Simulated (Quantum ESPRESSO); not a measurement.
# BP (F-43m): what a setting does to the phonons, part 7 of 8

Which settings are enough for the phonons of BP (F-43m)?

Quantum ESPRESSO 7.5; DFT LDA, scalar-relativistic, plane waves, PseudoDojo norm-conserving pseudopotentials.

So far. Step 44 (The series together: ecutrho/ecutwfc): The optical modes lie up to 0.0 cm⁻¹ from the reference run of the series, and 0.00 cm⁻¹ in the run next to it. These are the frequencies of ph.x before the sum rule. Step 52 (Linear response at Γ, conv_thr 1e-10 Ry): The highest optical mode without the LO-TO term lies at 821.4 cm⁻¹, -0.0 from the run before; 21 response iterations. The relaxed cell has a = 4.487 Å (conventional setting).

### Step 53. Self-consistent run for the response, conv_thr 1e-12 Ry

scf.in reads:

```
&CONTROL
  calculation = 'scf'
  prefix      = 'x'
  outdir      = './tmp'
  pseudo_dir  = './pseudo'
  tprnfor     = .true.
  tstress     = .true.
/
&SYSTEM
  ibrav       = 2
  celldm(1)   = 8.47884898
  nat         = 2
  ntyp        = 2
  ecutwfc     = 76.0
  occupations = 'fixed'
  nbnd        = 6
/
&ELECTRONS
  conv_thr         = 1.0d-12
  mixing_beta      = 0.7
  electron_maxstep = 100
/
ATOMIC_SPECIES
 B      10.8100  B.upf
 P      30.9738  P.upf
ATOMIC_POSITIONS crystal
 B      0.000000000   0.000000000   0.000000000
 P      0.250000000   0.250000000   0.250000000
K_POINTS automatic
 12 12 12 0 0 0
```

Run with:

```bash
$ OMP_NUM_THREADS=1 mpirun -n 4 pw.x -nk 4 -in scf.in > scf.out
```

What it wrote:

```text
[banners, grids, parts of the stress and lines that vanish by symmetry left out]
[banner, memory and clock lines left out]
Program PWSCF v.7.5

[...]
kinetic-energy cutoff     =      76.0000  Ry
     charge density cutoff     =     304.0000  Ry
     scf convergence threshold =      1.0E-12
[...]
Exchange-correlation= SLA  PW   NOGX NOGC
                           (   1   4   0   0   0   0   0)
[...]
24 Sym. Ops. (no inversion) found
[...]
number of k points=    72
[...]
c_bands:  1 eigenvalues not converged
[...]
End of self-consistent calculation
[...]
highest occupied, lowest unoccupied level (ev):     9.4860   10.6430
!    total energy              =     -19.89209604 Ry
[...]
convergence has been achieved in  10 iterations
[...]
atom    1 type  1   force =     0.00000000   -0.00000000    0.00000000
     atom    2 type  2   force =    -0.00000000   -0.00000000    0.00000000
     Total force =     0.000000     Total SCF correction =     0.000000
[...]
total   stress  (Ry/bohr**3)                   (kbar)     P=       -0.14
[...]
XML data file, charge density, pseudopotentials, collected wavefunctions
```

It took 9 s on 4 MPI ranks of Arm Neoverse N1, shared host.

### Step 54. Linear response at Γ, conv_thr 1e-12 Ry

It starts from a fresh copy of the ground state of step 53.

ph.in reads:

```
phonons
&INPUTPH
  prefix = 'x'
  outdir = './tmp'
  fildyn = 's.dyn'
  tr2_ph = 1.0d-18
  epsil  = .true.
/
0.000000000000 0.000000000000 0.000000000000
```

Run with:

```bash
$ OMP_NUM_THREADS=1 mpirun -n 4 ph.x -nk 4 -in ph.in > ph.out
```

What it wrote:

```text
[banners, grids, parts of the stress and lines that vanish by symmetry left out]
[banner, memory and clock lines left out]
Program PHONON v.7.5

[...]
Exchange-correlation= PW
                           (   1   4   0   0   0   0   0)
[...]
kinetic-energy cut-off    =      76.0000  Ry
     charge density cut-off    =     304.0000  Ry
     convergence threshold     =      1.0E-18
[...]
Exchange-correlation= PW
                           (   1   4   0   0   0   0   0)
[...]
q = (   0.0000000   0.0000000   0.0000000 )
     25 Sym.Ops. (with q -> -q+G )
     G cutoff =  553.5892  (  13635 G-vectors)     FFT grid: ( 36, 36, 36)
     number of k points=    72
[...]
Mode symmetry, T_d (-43m)  point group:
[...]
Dielectric constant
[...]
End of electric fields calculation
          Dielectric constant in cartesian axis
          (       9.159320760       0.000000000       0.000000000 )
[...]
Ey  (        0.00000       -0.64571        0.00000 )
      Ez  (        0.00000        0.00000       -0.64571 )
           atom    2  P     Mean Z*:        0.64207
      Ex  (        0.64207        0.00000        0.00000 )
      Ey  (        0.00000        0.64207        0.00000 )
      Ez  (        0.00000        0.00000        0.64207 )
          Effective charges Sum: Mean:       -0.00364
[...]
Effective charges (d Force / dE) in cartesian axis with asr applied:
           atom    1  B     Mean Z*:       -0.64389
[...]
atom    2  P     Mean Z*:        0.64389
[...]
q = (    0.000000000   0.000000000   0.000000000 )
[...]
freq (    1) =      -0.015733 [THz] =      -0.524809 [cm-1]
     freq (    2) =      -0.015733 [THz] =      -0.524809 [cm-1]
     freq (    3) =      -0.015733 [THz] =      -0.524809 [cm-1]
     freq (    4) =      24.623570 [THz] =     821.353891 [cm-1]
     freq (    5) =      24.623570 [THz] =     821.353891 [cm-1]
     freq (    6) =      24.623570 [THz] =     821.353891 [cm-1]
[...]
Mode symmetry, T_d (-43m)  point group:
     freq (   1-   3) =         -0.5  [cm-1]   --> T_2  G_15 P_4   I+R
     freq (   4-   6) =        821.4  [cm-1]   --> T_2  G_15 P_4   I+R
```

Wall time 1.8 min (4 MPI ranks); 7.1 min of CPU time.

The highest optical mode without the LO-TO term lies at 821.4 cm⁻¹, +0.0 from the run before; 21 response iterations.

### Step 55. The series together: conv_thr

No sum rule. Series, by row:

```csv
conv_thr (Ry),mode 1 (cm⁻¹),mode 2 (cm⁻¹),mode 3 (cm⁻¹),mode 4 (cm⁻¹),mode 5 (cm⁻¹),mode 6 (cm⁻¹),mean ε∞,pressure (GPa),CPU time (s)
1.00e-4,-21.63,-21.63,-21.63,820,820,820,9.169,0.05,453.6
1.00e-6,3.3,3.3,3.3,821.3,821.3,821.3,9.158,0.01,456.5
1.00e-8,3.37,3.37,3.37,821.4,821.4,821.4,9.159,-0.01,458.2
1.00e-10,-1.06,-1.06,-1.06,821.4,821.4,821.4,9.159,-0.01,463.1
1.00e-12,-0.52,-0.52,-0.52,821.4,821.4,821.4,9.159,-0.01,463
```

Shifts of the modes along the series. Frequency less that of the tightest run, optical mode 1 against log10 conv_thr:

```csv
log10 conv_thr,"frequency less that of the tightest run, optical mode 1 (cm⁻¹)"
-12.00,0
-10.00,0
-8.00,0.04
-6.00,-0.06
-4.00,-1.33
```

The optical modes lie up to 1.3 cm⁻¹ from the reference run of the series, and 0.00 cm⁻¹ in the run next to it. These are the frequencies of ph.x before the sum rule.

### Step 56. Zone-centre response, tr2_ph 1e-08

tr2_ph bounds the squared change of the induced potential; errors in the frequencies go with its root.

It starts from a fresh copy of the ground state of step 53.

Edit ph.in of step 54 so:

```diff
@@ -5,3 +5,3 @@
   fildyn = 's.dyn'
-  tr2_ph = 1.0d-18
+  tr2_ph = 1.0d-08
   epsil  = .true.
```

What it wrote:

```text
[banners, grids, parts of the stress and lines that vanish by symmetry left out]
[banner, memory and clock lines left out]
Program PHONON v.7.5

[...]
Exchange-correlation= PW
                           (   1   4   0   0   0   0   0)
[...]
kinetic-energy cut-off    =      76.0000  Ry
     charge density cut-off    =     304.0000  Ry
     convergence threshold     =      1.0E-08
[...]
Exchange-correlation= PW
                           (   1   4   0   0   0   0   0)
[...]
q = (   0.0000000   0.0000000   0.0000000 )
     25 Sym.Ops. (with q -> -q+G )
     G cutoff =  553.5892  (  13635 G-vectors)     FFT grid: ( 36, 36, 36)
     number of k points=    72
[...]
Mode symmetry, T_d (-43m)  point group:
[...]
Dielectric constant
[...]
End of electric fields calculation
          Dielectric constant in cartesian axis
          (       9.159449925       0.000000000      -0.000000000 )
[...]
Ey  (       -0.00000       -0.62246        0.00000 )
      Ez  (       -0.00000        0.00000       -0.62246 )
           atom    2  P     Mean Z*:        0.71424
      Ex  (        0.71424       -0.00000        0.00000 )
      Ey  (       -0.00000        0.71424        0.00000 )
      Ez  (       -0.00000       -0.00000        0.71424 )
          Effective charges Sum: Mean:        0.09178
[...]
Effective charges (d Force / dE) in cartesian axis with asr applied:
           atom    1  B     Mean Z*:       -0.66835
[...]
atom    2  P     Mean Z*:        0.66835
[...]
q = (    0.000000000   0.000000000   0.000000000 )
[...]
freq (    1) =      -1.708866 [THz] =     -57.001620 [cm-1]
     freq (    2) =      -1.708866 [THz] =     -57.001620 [cm-1]
     freq (    3) =      -1.708866 [THz] =     -57.001620 [cm-1]
     freq (    4) =      24.924788 [THz] =     831.401447 [cm-1]
     freq (    5) =      24.924788 [THz] =     831.401447 [cm-1]
     freq (    6) =      24.924788 [THz] =     831.401447 [cm-1]
[...]
Mode symmetry, T_d (-43m)  point group:
     freq (   1-   3) =        -57.0  [cm-1]   --> T_2  G_15 P_4   I+R
     freq (   4-   6) =        831.4  [cm-1]   --> T_2  G_15 P_4   I+R
```

The job ended after 36 s (4 MPI ranks; 2.3 min of CPU time).

### Step 57. Zone-centre response, tr2_ph 1e-10

It starts from a fresh copy of the ground state of step 53.

Edit ph.in of step 56 so:

```diff
@@ -5,3 +5,3 @@
   fildyn = 's.dyn'
-  tr2_ph = 1.0d-08
+  tr2_ph = 1.0d-10
   epsil  = .true.
```

What it wrote:

```text
[banners, grids, parts of the stress and lines that vanish by symmetry left out]
[banner, memory and clock lines left out]
Program PHONON v.7.5

[...]
Exchange-correlation= PW
                           (   1   4   0   0   0   0   0)
[...]
kinetic-energy cut-off    =      76.0000  Ry
     charge density cut-off    =     304.0000  Ry
     convergence threshold     =      1.0E-10
[...]
Exchange-correlation= PW
                           (   1   4   0   0   0   0   0)
[...]
q = (   0.0000000   0.0000000   0.0000000 )
     25 Sym.Ops. (with q -> -q+G )
     G cutoff =  553.5892  (  13635 G-vectors)     FFT grid: ( 36, 36, 36)
     number of k points=    72
[...]
Mode symmetry, T_d (-43m)  point group:
[...]
Dielectric constant
[...]
End of electric fields calculation
          Dielectric constant in cartesian axis
          (       9.171459346       0.000000000      -0.000000000 )
[...]
Ey  (        0.00000       -0.65022        0.00000 )
      Ez  (        0.00000        0.00000       -0.65022 )
           atom    2  P     Mean Z*:        0.61719
      Ex  (        0.61719       -0.00000        0.00000 )
      Ey  (       -0.00000        0.61719        0.00000 )
      Ez  (       -0.00000       -0.00000        0.61719 )
          Effective charges Sum: Mean:       -0.03303
[...]
Effective charges (d Force / dE) in cartesian axis with asr applied:
           atom    1  B     Mean Z*:       -0.63370
[...]
atom    2  P     Mean Z*:        0.63370
[...]
q = (    0.000000000   0.000000000   0.000000000 )
[...]
freq (    1) =      -3.563931 [THz] =    -118.879958 [cm-1]
     freq (    2) =      -3.563931 [THz] =    -118.879958 [cm-1]
     freq (    3) =      -3.563931 [THz] =    -118.879958 [cm-1]
     freq (    4) =      24.468733 [THz] =     816.189087 [cm-1]
     freq (    5) =      24.468733 [THz] =     816.189087 [cm-1]
     freq (    6) =      24.468733 [THz] =     816.189087 [cm-1]
[...]
Mode symmetry, T_d (-43m)  point group:
     freq (   1-   3) =       -118.9  [cm-1]   --> T_2  G_15 P_4   I+R
     freq (   4-   6) =        816.2  [cm-1]   --> T_2  G_15 P_4   I+R
```

Run time: 51 s. Hardware: 4 MPI ranks; 3.3 min of CPU time.

### Step 58. Linear response at Γ, tr2_ph 1e-12

It starts from a fresh copy of the ground state of step 53.

Edit ph.in of step 57 so:

```diff
@@ -5,3 +5,3 @@
   fildyn = 's.dyn'
-  tr2_ph = 1.0d-10
+  tr2_ph = 1.0d-12
   epsil  = .true.
```

What it wrote:

```text
[banners, grids, parts of the stress and lines that vanish by symmetry left out]
[banner, memory and clock lines left out]
Program PHONON v.7.5

[...]
Exchange-correlation= PW
                           (   1   4   0   0   0   0   0)
[...]
kinetic-energy cut-off    =      76.0000  Ry
     charge density cut-off    =     304.0000  Ry
     convergence threshold     =      1.0E-12
[...]
Exchange-correlation= PW
                           (   1   4   0   0   0   0   0)
[...]
q = (   0.0000000   0.0000000   0.0000000 )
     25 Sym.Ops. (with q -> -q+G )
     G cutoff =  553.5892  (  13635 G-vectors)     FFT grid: ( 36, 36, 36)
     number of k points=    72
[...]
Mode symmetry, T_d (-43m)  point group:
[...]
Dielectric constant
[...]
End of electric fields calculation
          Dielectric constant in cartesian axis
          (       9.159457733      -0.000000000       0.000000000 )
[...]
Ey  (       -0.00000       -0.64621       -0.00000 )
      Ez  (        0.00000       -0.00000       -0.64621 )
           atom    2  P     Mean Z*:        0.64174
      Ex  (        0.64174        0.00000        0.00000 )
      Ey  (       -0.00000        0.64174       -0.00000 )
      Ez  (        0.00000       -0.00000        0.64174 )
          Effective charges Sum: Mean:       -0.00447
[...]
Effective charges (d Force / dE) in cartesian axis with asr applied:
           atom    1  B     Mean Z*:       -0.64397
[...]
atom    2  P     Mean Z*:        0.64397
[...]
q = (    0.000000000   0.000000000   0.000000000 )
[...]
freq (    1) =       0.501071 [THz] =      16.713915 [cm-1]
     freq (    2) =       0.501071 [THz] =      16.713915 [cm-1]
     freq (    3) =       0.501071 [THz] =      16.713915 [cm-1]
     freq (    4) =      24.610947 [THz] =     820.932823 [cm-1]
     freq (    5) =      24.610947 [THz] =     820.932823 [cm-1]
     freq (    6) =      24.610947 [THz] =     820.932823 [cm-1]
[...]
Mode symmetry, T_d (-43m)  point group:
     freq (   1-   3) =         16.7  [cm-1]   --> T_2  G_15 P_4   I+R
     freq (   4-   6) =        820.9  [cm-1]   --> T_2  G_15 P_4   I+R
```

It took 67 s on 4 MPI ranks; 4.2 min of CPU time.

### Step 59. Linear response at Γ, tr2_ph 1e-14

It starts from a fresh copy of the ground state of step 53.

Edit ph.in of step 58 so:

```diff
@@ -5,3 +5,3 @@
   fildyn = 's.dyn'
-  tr2_ph = 1.0d-12
+  tr2_ph = 1.0d-14
   epsil  = .true.
```

What it wrote:

```text
[banners, grids, parts of the stress and lines that vanish by symmetry left out]
[banner, memory and clock lines left out]
Program PHONON v.7.5

[...]
Exchange-correlation= PW
                           (   1   4   0   0   0   0   0)
[...]
kinetic-energy cut-off    =      76.0000  Ry
     charge density cut-off    =     304.0000  Ry
     convergence threshold     =      1.0E-14
[...]
Exchange-correlation= PW
                           (   1   4   0   0   0   0   0)
[...]
q = (   0.0000000   0.0000000   0.0000000 )
     25 Sym.Ops. (with q -> -q+G )
     G cutoff =  553.5892  (  13635 G-vectors)     FFT grid: ( 36, 36, 36)
     number of k points=    72
[...]
Mode symmetry, T_d (-43m)  point group:
[...]
Dielectric constant
[...]
End of electric fields calculation
          Dielectric constant in cartesian axis
          (       9.159224235       0.000000000       0.000000000 )
[...]
Ey  (        0.00000       -0.64566        0.00000 )
      Ez  (        0.00000        0.00000       -0.64566 )
           atom    2  P     Mean Z*:        0.64215
      Ex  (        0.64215        0.00000        0.00000 )
      Ey  (        0.00000        0.64215       -0.00000 )
      Ez  (       -0.00000       -0.00000        0.64215 )
          Effective charges Sum: Mean:       -0.00351
[...]
Effective charges (d Force / dE) in cartesian axis with asr applied:
           atom    1  B     Mean Z*:       -0.64390
[...]
atom    2  P     Mean Z*:        0.64390
[...]
q = (    0.000000000   0.000000000   0.000000000 )
[...]
freq (    1) =       0.164127 [THz] =       5.474673 [cm-1]
     freq (    2) =       0.164127 [THz] =       5.474673 [cm-1]
     freq (    3) =       0.164127 [THz] =       5.474673 [cm-1]
     freq (    4) =      24.622767 [THz] =     821.327102 [cm-1]
     freq (    5) =      24.622767 [THz] =     821.327102 [cm-1]
     freq (    6) =      24.622767 [THz] =     821.327102 [cm-1]
[...]
Mode symmetry, T_d (-43m)  point group:
     freq (   1-   3) =          5.5  [cm-1]   --> T_2  G_15 P_4   I+R
     freq (   4-   6) =        821.3  [cm-1]   --> T_2  G_15 P_4   I+R
```

Elapsed: 81 s, on 4 MPI ranks; 5.2 min of CPU time.

### Step 60. Linear response at Γ, tr2_ph 1e-16

It starts from a fresh copy of the ground state of step 53.

Edit ph.in of step 59 so:

```diff
@@ -5,3 +5,3 @@
   fildyn = 's.dyn'
-  tr2_ph = 1.0d-14
+  tr2_ph = 1.0d-16
   epsil  = .true.
```

What it wrote:

```text
[banners, grids, parts of the stress and lines that vanish by symmetry left out]
[banner, memory and clock lines left out]
Program PHONON v.7.5

[...]
Exchange-correlation= PW
                           (   1   4   0   0   0   0   0)
[...]
kinetic-energy cut-off    =      76.0000  Ry
     charge density cut-off    =     304.0000  Ry
     convergence threshold     =      1.0E-16
[...]
Exchange-correlation= PW
                           (   1   4   0   0   0   0   0)
[...]
q = (   0.0000000   0.0000000   0.0000000 )
     25 Sym.Ops. (with q -> -q+G )
     G cutoff =  553.5892  (  13635 G-vectors)     FFT grid: ( 36, 36, 36)
     number of k points=    72
[...]
Mode symmetry, T_d (-43m)  point group:
[...]
Dielectric constant
[...]
End of electric fields calculation
          Dielectric constant in cartesian axis
          (       9.159316851       0.000000000       0.000000000 )
[...]
Ey  (       -0.00000       -0.64571        0.00000 )
      Ez  (        0.00000        0.00000       -0.64571 )
           atom    2  P     Mean Z*:        0.64208
      Ex  (        0.64208        0.00000        0.00000 )
      Ey  (        0.00000        0.64208       -0.00000 )
      Ez  (        0.00000       -0.00000        0.64208 )
          Effective charges Sum: Mean:       -0.00363
[...]
Effective charges (d Force / dE) in cartesian axis with asr applied:
           atom    1  B     Mean Z*:       -0.64390
[...]
atom    2  P     Mean Z*:        0.64390
[...]
q = (    0.000000000   0.000000000   0.000000000 )
[...]
freq (    1) =       0.034960 [THz] =       1.166136 [cm-1]
     freq (    2) =       0.034960 [THz] =       1.166136 [cm-1]
     freq (    3) =       0.034960 [THz] =       1.166136 [cm-1]
     freq (    4) =      24.623555 [THz] =     821.353396 [cm-1]
     freq (    5) =      24.623555 [THz] =     821.353396 [cm-1]
     freq (    6) =      24.623555 [THz] =     821.353396 [cm-1]
[...]
Mode symmetry, T_d (-43m)  point group:
     freq (   1-   3) =          1.2  [cm-1]   --> T_2  G_15 P_4   I+R
     freq (   4-   6) =        821.4  [cm-1]   --> T_2  G_15 P_4   I+R
```

It took 91 s on 4 MPI ranks.

The highest optical mode without the LO-TO term lies at 821.4 cm⁻¹, +0.0 from the run before; 18 response iterations.

### Step 61. Linear response at Γ, tr2_ph 1e-18

It starts from a fresh copy of the ground state of step 53.

Edit ph.in of step 60 so:

```diff
@@ -5,3 +5,3 @@
   fildyn = 's.dyn'
-  tr2_ph = 1.0d-16
+  tr2_ph = 1.0d-18
   epsil  = .true.
```

What it wrote:

```text
[banners, grids, parts of the stress and lines that vanish by symmetry left out]
[banner, memory and clock lines left out]
Program PHONON v.7.5

[...]
Exchange-correlation= PW
                           (   1   4   0   0   0   0   0)
[...]
kinetic-energy cut-off    =      76.0000  Ry
     charge density cut-off    =     304.0000  Ry
     convergence threshold     =      1.0E-18
[...]
Exchange-correlation= PW
                           (   1   4   0   0   0   0   0)
[...]
q = (   0.0000000   0.0000000   0.0000000 )
     25 Sym.Ops. (with q -> -q+G )
     G cutoff =  553.5892  (  13635 G-vectors)     FFT grid: ( 36, 36, 36)
     number of k points=    72
[...]
Mode symmetry, T_d (-43m)  point group:
[...]
Dielectric constant
[...]
End of electric fields calculation
          Dielectric constant in cartesian axis
          (       9.159320760       0.000000000       0.000000000 )
[...]
Ey  (        0.00000       -0.64571        0.00000 )
      Ez  (        0.00000        0.00000       -0.64571 )
           atom    2  P     Mean Z*:        0.64207
      Ex  (        0.64207        0.00000        0.00000 )
      Ey  (        0.00000        0.64207        0.00000 )
      Ez  (        0.00000        0.00000        0.64207 )
          Effective charges Sum: Mean:       -0.00364
[...]
Effective charges (d Force / dE) in cartesian axis with asr applied:
           atom    1  B     Mean Z*:       -0.64389
[...]
atom    2  P     Mean Z*:        0.64389
[...]
q = (    0.000000000   0.000000000   0.000000000 )
[...]
freq (    1) =      -0.015733 [THz] =      -0.524809 [cm-1]
     freq (    2) =      -0.015733 [THz] =      -0.524809 [cm-1]
     freq (    3) =      -0.015733 [THz] =      -0.524809 [cm-1]
     freq (    4) =      24.623570 [THz] =     821.353891 [cm-1]
     freq (    5) =      24.623570 [THz] =     821.353891 [cm-1]
     freq (    6) =      24.623570 [THz] =     821.353891 [cm-1]
[...]
Mode symmetry, T_d (-43m)  point group:
     freq (   1-   3) =         -0.5  [cm-1]   --> T_2  G_15 P_4   I+R
     freq (   4-   6) =        821.4  [cm-1]   --> T_2  G_15 P_4   I+R
```

Run time: 1.8 min. Hardware: 4 MPI ranks; 7.2 min of CPU time.

The highest optical mode without the LO-TO term lies at 821.4 cm⁻¹, +0.0 from the run before; 21 response iterations.

(Continued in part 8 of 8.)

[Host names and launcher messages were left out of these logs when they were recorded.]

[Logs are printed without paths, hosts, clocks, repeated set-up lines and the standing remarks that a program may print on its own settings, such as how far it seeks lower states.]

[Hosts, paths, dates, database ids (printed as entryN), source tags and the programs' standing remarks are cut or masked in the printed files.]
